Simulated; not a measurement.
# The vacancy V_O in ThSiO4 (I4_1/amd) at charge 0

Aim: the structure, spin and electronic states of V_O in ThSiO4 (I4_1/amd) with charge 0. The model is a cell of 48 host atoms with 1 O taken out.

Main program and level: unnamed code; plane-wave PAW DFT, r2SCAN; relaxation and single points of a defect supercell.

## Step 1: Starting point

The cell holds 47 atoms: 8 Th, 8 Si and 31 O. Its edges and angles: a = 9.549 Å, b = 9.549 Å, c = 10.113 Å, α = 58.0°, β = 58.0°, γ = 64.0°. It derives from ThSiO4 (space group I4_1/amd). Nearest the centre at fractional (0.494, 0.671, 0.506): Si11 at 1.64 Å, Th6 at 2.38 Å, Th4 at 2.47 Å, O30 at 2.52 Å, O33 at 2.75 Å, O46 at 2.75 Å, O42 at 2.86 Å, O20 at 3.07 Å.

Screening for the image-charge correction: ε∞ = (3.70, 3.70, 3.93), ε0 = (14.53, 14.53, 12.47), computed on the host (DFPT, PBEsol, on the r2SCAN cell), and a cell off the functional's own equilibrium shifts the ionic part.

The cell's shortest repeat is 9.5 Å.

## Step 2: Geometry, r2SCAN

Each atom starts 0.08 Å or so off its site in a random direction: a symmetric start keeps its symmetry, and would miss off-centre moves and Jahn–Teller distortions. Forces are taken at the zone centre alone.

Input file q0.relax/input.yaml:

```yaml
crystal:
  lattice:
    - [0.0, 7.1510808, 6.32788524]
    - [7.1510808, 0.0, 6.32788524]
    - [7.1510808, 7.1510808, 0.0]
  atoms:
    - { symbol: Th, position: [0.0, 0.0, 0.5] }
    - { symbol: Th, position: [0.25, 0.25, 0.75] }
    - { symbol: Th, position: [0.5, 0.5, 0.0] }
    - { symbol: Th, position: [0.75, 0.75, 0.25] }
    - { symbol: Th, position: [0.125, 0.625, 0.375] }
    - { symbol: Th, position: [0.375, 0.875, 0.625] }
    - { symbol: Th, position: [0.625, 0.125, 0.875] }
    - { symbol: Th, position: [0.875, 0.375, 0.125] }
    - { symbol: Si, position: [0.0, 0.0, 0.0] }
    - { symbol: Si, position: [0.25, 0.25, 0.25] }
    - { symbol: Si, position: [0.5, 0.5, 0.5] }
    - { symbol: Si, position: [0.75, 0.75, 0.75] }
    - { symbol: Si, position: [0.125, 0.625, 0.875] }
    - { symbol: Si, position: [0.375, 0.875, 0.125] }
    - { symbol: Si, position: [0.625, 0.125, 0.375] }
    - { symbol: Si, position: [0.875, 0.375, 0.625] }
    - { symbol: O, position: [0.24447616, 0.42069318, 0.25552384] }
    - { symbol: O, position: [0.49447616, 0.67069318, 0.50552384] }
    - { symbol: O, position: [0.74447616, 0.92069318, 0.75552384] }
    - { symbol: O, position: [0.99447616, 0.17069318, 0.00552384] }
    - { symbol: O, position: [0.11947616, 0.79569318, 0.70430682] }
    - { symbol: O, position: [0.36947616, 0.04569318, 0.95430682] }
    - { symbol: O, position: [0.61947616, 0.29569318, 0.20430682] }
    - { symbol: O, position: [0.86947616, 0.54569318, 0.45430682] }
    - { symbol: O, position: [0.04569318, 0.36947616, 0.63052384] }
    - { symbol: O, position: [0.29569318, 0.61947616, 0.88052384] }
    - { symbol: O, position: [0.54569318, 0.86947616, 0.13052384] }
    - { symbol: O, position: [0.79569318, 0.11947616, 0.38052384] }
    - { symbol: O, position: [0.17069318, 0.99447616, 0.82930682] }
    - { symbol: O, position: [0.42069318, 0.24447616, 0.07930682] }
    - { symbol: O, position: [0.67069318, 0.49447616, 0.32930682] }
    - { symbol: O, position: [0.92069318, 0.74447616, 0.57930682] }
    - { symbol: O, position: [0.07930682, 0.25552384, 0.24447616] }
    - { symbol: O, position: [0.32930682, 0.50552384, 0.49447616] }
    - { symbol: O, position: [0.57930682, 0.75552384, 0.74447616] }
    - { symbol: O, position: [0.82930682, 0.00552384, 0.99447616] }
    - { symbol: O, position: [0.20430682, 0.88052384, 0.29569318] }
    - { symbol: O, position: [0.45430682, 0.13052384, 0.54569318] }
    - { symbol: O, position: [0.70430682, 0.38052384, 0.79569318] }
    - { symbol: O, position: [0.95430682, 0.63052384, 0.04569318] }
    - { symbol: O, position: [0.13052384, 0.45430682, 0.86947616] }
    - { symbol: O, position: [0.38052384, 0.70430682, 0.11947616] }
    - { symbol: O, position: [0.63052384, 0.95430682, 0.36947616] }
    - { symbol: O, position: [0.88052384, 0.20430682, 0.61947616] }
    - { symbol: O, position: [0.00552384, 0.82930682, 0.17069318] }
    - { symbol: O, position: [0.25552384, 0.07930682, 0.42069318] }
    - { symbol: O, position: [0.50552384, 0.32930682, 0.67069318] }
    - { symbol: O, position: [0.75552384, 0.57930682, 0.92069318] }
  supercell: [1, 1, 1]
  defects: [{ vacancy: 17 }]
basis:
  ecutwfc: 500
  xc_grid: 2
hamiltonian:
  xc: r2scan
kpoints:
  mp_grid: { grid: [1, 1, 1] }
scf:
  occupations: { method: fixed }
  max_iter: 60
output:
  forces: true
  charged_corrections: { epsilon: [3.7, 3.7, 3.93], static_epsilon: [14.53, 14.53, 12.47] }
relax:
  f_tol: 0.03
  max_steps: 80
  random_displacement: { amplitude: 0.08, seed: 8125 }
checkpoint:
  write: "../q0.relax.run"
  compress: false
  write_wavefunctions: true
  write_every: 100000
```

Run with:

```bash
dft run input.yaml --threads 4 --pin off --max-ram 7536MiB --backend cpu --events-out ev --progress --plain --runs-dir out
```

Numbers of over 12 decimals in the logs are rounded to 6 here.

Output:

```text
[... repeated set-up lines and file paths are left out, and long positions are rounded to six places ...]
Engine: dft, aarch64-unknown-linux-gnu
Pseudopotentials: kind: paw
Pseudopotential: Th, paw, valence charge 12, recommended cutoff 500 eV (meta_gga), Th.paw
Pseudopotential: Si, paw, valence charge 4, recommended cutoff 500 eV (meta_gga), Si.paw
Pseudopotential: O, paw, valence charge 6, recommended cutoff 500 eV (meta_gga), O.paw
Functional definition: r2SCAN
  parameter k0 = 0.174
  parameter k1 = 0.065
  parameter a1 = 4.9479
  exchange = r2scan_x(k0 = k0, k1 = k1, a1 = a1)
  correlation = r2scan_c
Crystal: 47 atoms, lattice volume = 647.190 Å³
Basis set: ecut = 500 eV, 16423 PW (Γ), exchange–correlation on 144×144×150 points (8 copies of the dense FFT grid, shifted against one another)
Bands: 204, of which v1, the nominal top of the filled ones, is band 157 counted from 1 (156 counted from 0)
Symmetry: 1 space group operations
k-points: 1
Non-local potential: Th, projectors of the file, l = 0: 3, l = 1: 2, l = 2: 2, l = 3: 3
Non-local potential: Si, projectors of the file, l = 0: 2, l = 1: 2, l = 2: 2
Non-local potential: O, projectors of the file, l = 0: 2, l = 1: 2, l = 2: 1
PAW form: soft (Blöchl's): semilocal exchange-correlation on the pseudo side does not see the compensation charge
PAW frozen core: Th, regenerated for the run's functional (the file was generated under x = pbe(κ = 0.804, μ = 0.219515), c = pbe(β = 0.066725))
PAW frozen core: Si, regenerated for the run's functional (the file was generated under x = pbe(κ = 0.804, μ = 0.219515), c = pbe(β = 0.066725))
PAW frozen core: O, regenerated for the run's functional (the file was generated under x = pbe(κ = 0.804, μ = 0.219515), c = pbe(β = 0.066725))
PAW one-centre angular grid: Th, 974 points (default); XC on 160 Gauss nodes
PAW one-centre angular grid: Si, 302 points (default); XC on 160 Gauss nodes
PAW one-centre angular grid: O, 302 points (default); XC on 160 Gauss nodes
Initial density: superposition of atomic densities (neutral atoms: chi_scale 0, normalization atom), corrected by the library's trained network
Initial wavefunctions: pseudopotential atomic-orbital guess
Functional: x = r2scan, c = r2scan; τ floored in thin density (d = 2e-4 eV/Å³)
SCF iter   1: F=—  HF=-128777.761254 eV  |F-HF|=—  |Δ(HF+E_count)|=         —  Δρ=1.10e-2  dr2=1.09e0  dr2_τ=3.30e0  ethr=1.77e-3  ⟨swp⟩=5.0  Hψ=672  notcnv=0  defer=45
preconditioner: auto → Resta (q_TF=auto, 2.418 Å⁻¹)  ε∞=4.1  [insulator: Δε(μ)=3.085 eV  Ē_g=14.275 eV  n_scr=160 (ndim 8)  ℏωp=25.2 eV  f_vac=0.032  ε∞_Penn≈4.1]
SCF iter   2: F=—  HF=-128779.026849 eV  |F-HF|=—  |Δ(HF+E_count)|=    1.27e0  Δρ=5.72e-3  dr2=1.54e-1  dr2_τ=2.75e-2  ethr=3.46e-4  ⟨swp⟩=4.0  Hψ=363  notcnv=0  defer=45
SCF iter   3: F=—  HF=-128779.016853 eV  |F-HF|=—  |Δ(HF+E_count)|=   1.00e-2  Δρ=2.13e-3  dr2=2.74e-2  dr2_τ=2.03e-3  ethr=4.89e-5  ⟨swp⟩=4.0  Hψ=289  notcnv=0  defer=45
SCF iter   4: F=—  HF=-128779.016066 eV  |F-HF|=—  |Δ(HF+E_count)|=   7.87e-4  Δρ=5.01e-4  dr2=1.66e-3  dr2_τ=1.75e-4  ethr=8.73e-6  ⟨swp⟩=4.0  Hψ=289  notcnv=0  defer=45
SCF iter   5: F=—  HF=-128779.015929 eV  |F-HF|=—  |Δ(HF+E_count)|=   1.37e-4  Δρ=2.38e-4  dr2=3.46e-4  dr2_τ=4.62e-5  ethr=5.29e-7  ⟨swp⟩=2.0  Hψ=355  notcnv=0  defer=45
SCF iter   6: F=—  HF=-128779.015908 eV  |F-HF|=—  |Δ(HF+E_count)|=   2.07e-5  Δρ=7.33e-5  dr2=3.53e-5  dr2_τ=3.41e-6  ethr=1.10e-7  ⟨swp⟩=2.0  Hψ=314  notcnv=0  defer=45
SCF iter   7: F=-128779.015913 eV  HF=-128779.015914 eV  |F-HF|=6.80e-7  |Δ(HF+E_count)|=   5.58e-6  Δρ=2.26e-5  dr2=3.46e-6  dr2_τ=2.16e-7  ethr=7.17e-9  ⟨swp⟩=5.0  Hψ=680  notcnv=0
SCF 1 converged in 7 iterations: F = -128779.015913 eV  dr2 = 3.46e-6
  greatest PAW one-centre occupation: 0.974 electrons in one spin orbital (limit 2), on the Th atom at site 0 (counted from 0), in its partial waves of l = 0
relax step   1: F+E_penalty+E_count = -128779.01591338 eV  Δ(F+E_penalty+E_count) = +0.000e0 eV  max|allowed force component| = 5.881e0 eV/Å  Δτ_max = 0.0000 Å  (7 SCF iters, dr2 threshold 2.25e-5 eV, accepted)
[... the SCF cycles and remarks between the steps are left out from here to the last step ...]
relax step   2: F+E_penalty+E_count = -128780.77907973 eV  Δ(F+E_penalty+E_count) = -1.763e0 eV  max|allowed force component| = 3.515e0 eV/Å  Δτ_max = 0.1949 Å  (6 SCF iters, dr2 threshold 1.00e-4 eV, accepted)
relax step   3: F+E_penalty+E_count = -128782.15293131 eV  Δ(F+E_penalty+E_count) = -1.374e0 eV  max|allowed force component| = 1.921e0 eV/Å  Δτ_max = 0.2000 Å  (6 SCF iters, dr2 threshold 1.00e-4 eV, accepted)
relax step   4: F+E_penalty+E_count = -128782.28013640 eV  Δ(F+E_penalty+E_count) = -1.272e-1 eV  max|allowed force component| = 8.459e-1 eV/Å  Δτ_max = 0.1251 Å  (6 SCF iters, dr2 threshold 1.00e-4 eV, accepted)
relax step   5: F+E_penalty+E_count = -128782.31816485 eV  Δ(F+E_penalty+E_count) = -3.803e-2 eV  max|allowed force component| = 1.413e-1 eV/Å  Δτ_max = 0.0426 Å  (5 SCF iters, dr2 threshold 1.00e-4 eV, accepted)
relax step   6: F+E_penalty+E_count = -128782.31981009 eV  Δ(F+E_penalty+E_count) = -1.645e-3 eV  max|allowed force component| = 1.776e-2 eV/Å  Δτ_max = 0.0078 Å  (5 SCF iters, dr2 threshold 1.25e-6 eV, accepted)
iter 1 solved again at ethr=3.42e-10 eV; its pass at ethr=3.10e-3 eV (dr2=1.07e-6 eV) is discarded
SCF iter   1: F=—  HF=-128782.319810 eV  |F-HF|=—  |Δ(HF+E_count)|=         —  Δρ=1.69e-5  dr2=1.07e-6  dr2_τ=1.10e-7  ethr=3.42e-10  ⟨swp⟩=1.0  Hψ=472  notcnv=0  defer=40
SCF iter   2: F=—  HF=-128782.319810 eV  |F-HF|=—  |Δ(HF+E_count)|=   4.80e-7  Δρ=9.33e-6  dr2=3.47e-7  dr2_τ=3.18e-8  ethr=3.41e-10  ⟨swp⟩=2.0  Hψ=296  notcnv=0  defer=40
SCF iter   3: F=-128782.319810 eV  HF=-128782.319810 eV  |F-HF|=2.07e-8  |Δ(HF+E_count)|=   3.15e-7  Δρ=4.01e-6  dr2=8.73e-8  dr2_τ=1.40e-8  ethr=3.18e-11  ⟨swp⟩=3.0  Hψ=662  notcnv=0
SCF 7 converged in 3 iterations: F = -128782.319810 eV  dr2 = 8.73e-8
relax step   7: F+E_penalty+E_count = -128782.31981034 eV  Δ(F+E_penalty+E_count) = -2.529e-7 eV  max|allowed force component| = 1.771e-2 eV/Å  Δτ_max = 0.0000 Å  (3 SCF iters, accepted)
NSCF: frozen V_eff on 1 k-points
the band table was solved once a step of the walk had ended and its energy, with any forces and stress, was formed, with the checks that follow a solve (1015 applications of the Hamiltonian). They found nothing against the state; [...]
iter 1 solved again at ethr=2.79e-11 eV; its pass at ethr=3.10e-3 eV (dr2=8.75e-8 eV) is discarded
SCF iter   1: F=—  HF=-128782.319810 eV  |F-HF|=—  |Δ(HF+E_count)|=         —  Δρ=4.01e-6  dr2=8.74e-8  dr2_τ=1.40e-8  ethr=2.79e-11  ⟨swp⟩=1.0  Hψ=568  notcnv=0
SCF iter   2: F=-128782.319810 eV  HF=-128782.319810 eV  |F-HF|=1.15e-8  |Δ(HF+E_count)|=   4.45e-9  Δρ=1.60e-6  dr2=1.73e-8  dr2_τ=2.60e-9  ethr=2.78e-11  ⟨swp⟩=4.0  Hψ=644  notcnv=0
SCF 8 converged in 2 iterations: F = -128782.319810 eV  dr2 = 1.73e-8
NSCF: frozen V_eff on 1 k-points
the band table was solved once a step of the walk had ended and its energy, with any forces and stress, was formed, with the checks that follow a solve (681 applications of the Hamiltonian). They found nothing against the state; [...]
SCF converged after 2 iterations
Free energy (F): -128782.319810 eV
Harris-Foulkes:  -128782.319810 eV  (|F-HF|=1.15e-8)
Internal energy: -128782.319810 eV  (E = F + TS)
E sigma→0 (E₀):  -128782.319810 eV
Fermi energy:    9.135455 eV
--- Per-component energies (eV) ---
  E_band       = -642.456751
  E_kinetic    = 7705.457512
  E_local      = -15562.572858  (includes V_loc(G=0)·N_el)
  E_nonlocal   = 2891.314155
  E_hartree    = 5411.441414
  E_xc         = -5710.967343
  E_vxc        = -5299.350317  (∫ρ·V_xc dr)
  E_paw        = -105720.094742  (= ΣΔE_a)
  E_vpaw       = -1514.023379  (= ΣTr[D̂ρ^β])
  E_aug_tail   = 0.034116  (compensation charges beyond the density's cutoff)
  E_vtau       = 313.800810  (kinetic-family band-sum trace: ∫τ·v_τ [+ j·A + Jᵃ·Aᵃ] dr)
  E_ewald      = -17796.512826
  E_core_change = -0.419238  (= ΣΔE_core)
  E_smearing   = -0.000000  (= −TS)
  E_closure    = 0.000000  (closes the sum)
  Σ components = -128782.319810   (vs F -128782.319810, Δ=0.00e0)
--- Forces (eV/Å), atoms counted from 1 ---
  atom   1  Th     0.00586919     0.01085191    -0.00126060
  atom   2  Th     0.00940778     0.00140322     0.01243131
  [... 1 atom left out ...]
  atom   4  Th    -0.00304283     0.00174269     0.00839658
  [... 1 atom left out ...]
  atom   6  Th    -0.01500988     0.00208572     0.00654420
  [... 4 atoms left out ...]
  atom  11  Si    -0.00908077    -0.00061149    -0.00198199
  [... 8 atoms left out ...]
  atom  20  O      0.00677769    -0.00047497     0.00131127
  [... 2 atoms left out ...]
  atom  23  O     -0.00175302    -0.00059531     0.00138541
  [... 1 atom left out ...]
  atom  25  O      0.00554412     0.00027881     0.00074516
  [... 4 atoms left out ...]
  atom  30  O     -0.01321922    -0.00066531    -0.01409407
  [... 2 atoms left out ...]
  atom  33  O     -0.00277099     0.00202366    -0.01025920
  [... 8 atoms left out ...]
  atom  42  O     -0.00541097     0.00006868     0.00166556
  [... 3 atoms left out ...]
  atom  46  O     -0.00132694    -0.00179250    -0.00812994
  [... 1 atom left out ...]
  max |Σ_I F_I| component: 5.69e-4 eV/Å
--- Band table (eV) ---
  k-point 0: bands = ["-30.4281", "-30.3087", "-30.2668", "-30.2645", [... 196 left out ...] "13.7530", "13.7685", "13.7786", "13.7991"]
--- Relaxed structure (7 steps of the walk, 7 accepted, 0 SCFs on fresh bases) ---
  F+E_penalty+E_count = -128782.31981034 eV   max|allowed force component| = 1.771e-2 eV/Å
  atoms:
    - { symbol: Th, position: [0.000625, -0.001008, 0.499297] }
    - { symbol: Th, position: [0.255557, 0.252468, 0.745278] }
    [... 1 atom left out ...]
    - { symbol: Th, position: [0.756005, 0.747029, 0.244836] }
    [... 1 atom left out ...]
    - { symbol: Th, position: [0.374505, 0.874911, 0.626349] }
    [... 4 atoms left out ...]
    - { symbol: Si, position: [0.496751, 0.517560, 0.504123] }
    [... 8 atoms left out ...]
    - { symbol: O, position: [0.124241, 0.793439, 0.701189] }
    [... 2 atoms left out ...]
    - { symbol: O, position: [0.868589, 0.547109, 0.454537] }
    [... 1 atom left out ...]
    - { symbol: O, position: [0.299662, 0.618016, 0.876634] }
    [... 4 atoms left out ...]
    - { symbol: O, position: [0.670771, 0.498102, 0.330112] }
    [... 2 atoms left out ...]
    - { symbol: O, position: [0.330271, 0.506440, 0.494475] }
    [... 8 atoms left out ...]
    - { symbol: O, position: [0.629539, 0.948143, 0.371310] }
    [... 3 atoms left out ...]
    - { symbol: O, position: [0.506371, 0.330287, 0.670589] }
    [... 1 atom left out ...]
```

Elapsed: 47 s, on 4 threads of Arm Neoverse V1, shared host; peak memory 1 GiB.

The steps of the relaxation:

```csv
step,energy less that of the first step (eV),largest force component (eV/Å)
1,0.0000,5.8812
2,-1.7632,3.5155
3,-3.1370,1.9213
4,-3.2642,0.8459
5,-3.3023,0.1413
6,-3.3039,0.0178
7,-3.3039,0.0177
```

The atoms that moved most (Å, from the sites as typed, ahead of the random displacement, the mean shift of all atoms taken out):

```csv
atom,dx,dy,dz,length
Si11,0.167,0.000,0.085,0.188
O42,-0.019,0.000,-0.051,0.054
Th4,-0.046,0.000,0.014,0.048
O30,0.044,0.000,0.018,0.047
Th2,-0.004,0.000,0.045,0.045
Si15,-0.029,0.000,-0.026,0.039
O37,-0.028,0.000,-0.025,0.038
O22,-0.030,0.003,-0.023,0.038
```

The largest force component ends at 0.0177 eV/Å, within the tolerance of 0.03 eV/Å. The energy fell by 3.30 eV, counted from the randomly displaced start.

Neighbours of the ideal centre at the end:

```csv
atom,distance (Å)
Si11,1.460
Th6,2.385
O30,2.489
Th4,2.512
O33,2.732
O46,2.738
O42,2.804
O20,3.032
O25,3.038
O26,3.059
O23,3.068
```

(Part 1 of 2 ends here.)

[Logs are printed without paths, hosts, clocks, repeated set-up lines and the standing remarks that a program may print on its own settings, such as how far it seeks lower states.]

[Hosts, paths, dates, database ids (printed as entryN), source tags and the programs' standing remarks are cut or masked in the printed files.]

[A defect's name tells the site on which it was built; relaxed atoms can leave that site.]

[For some hosts the program warned that the k-mesh of the response run may be too coarse for force constants and the static dielectric constant; such warnings are not shown here.]
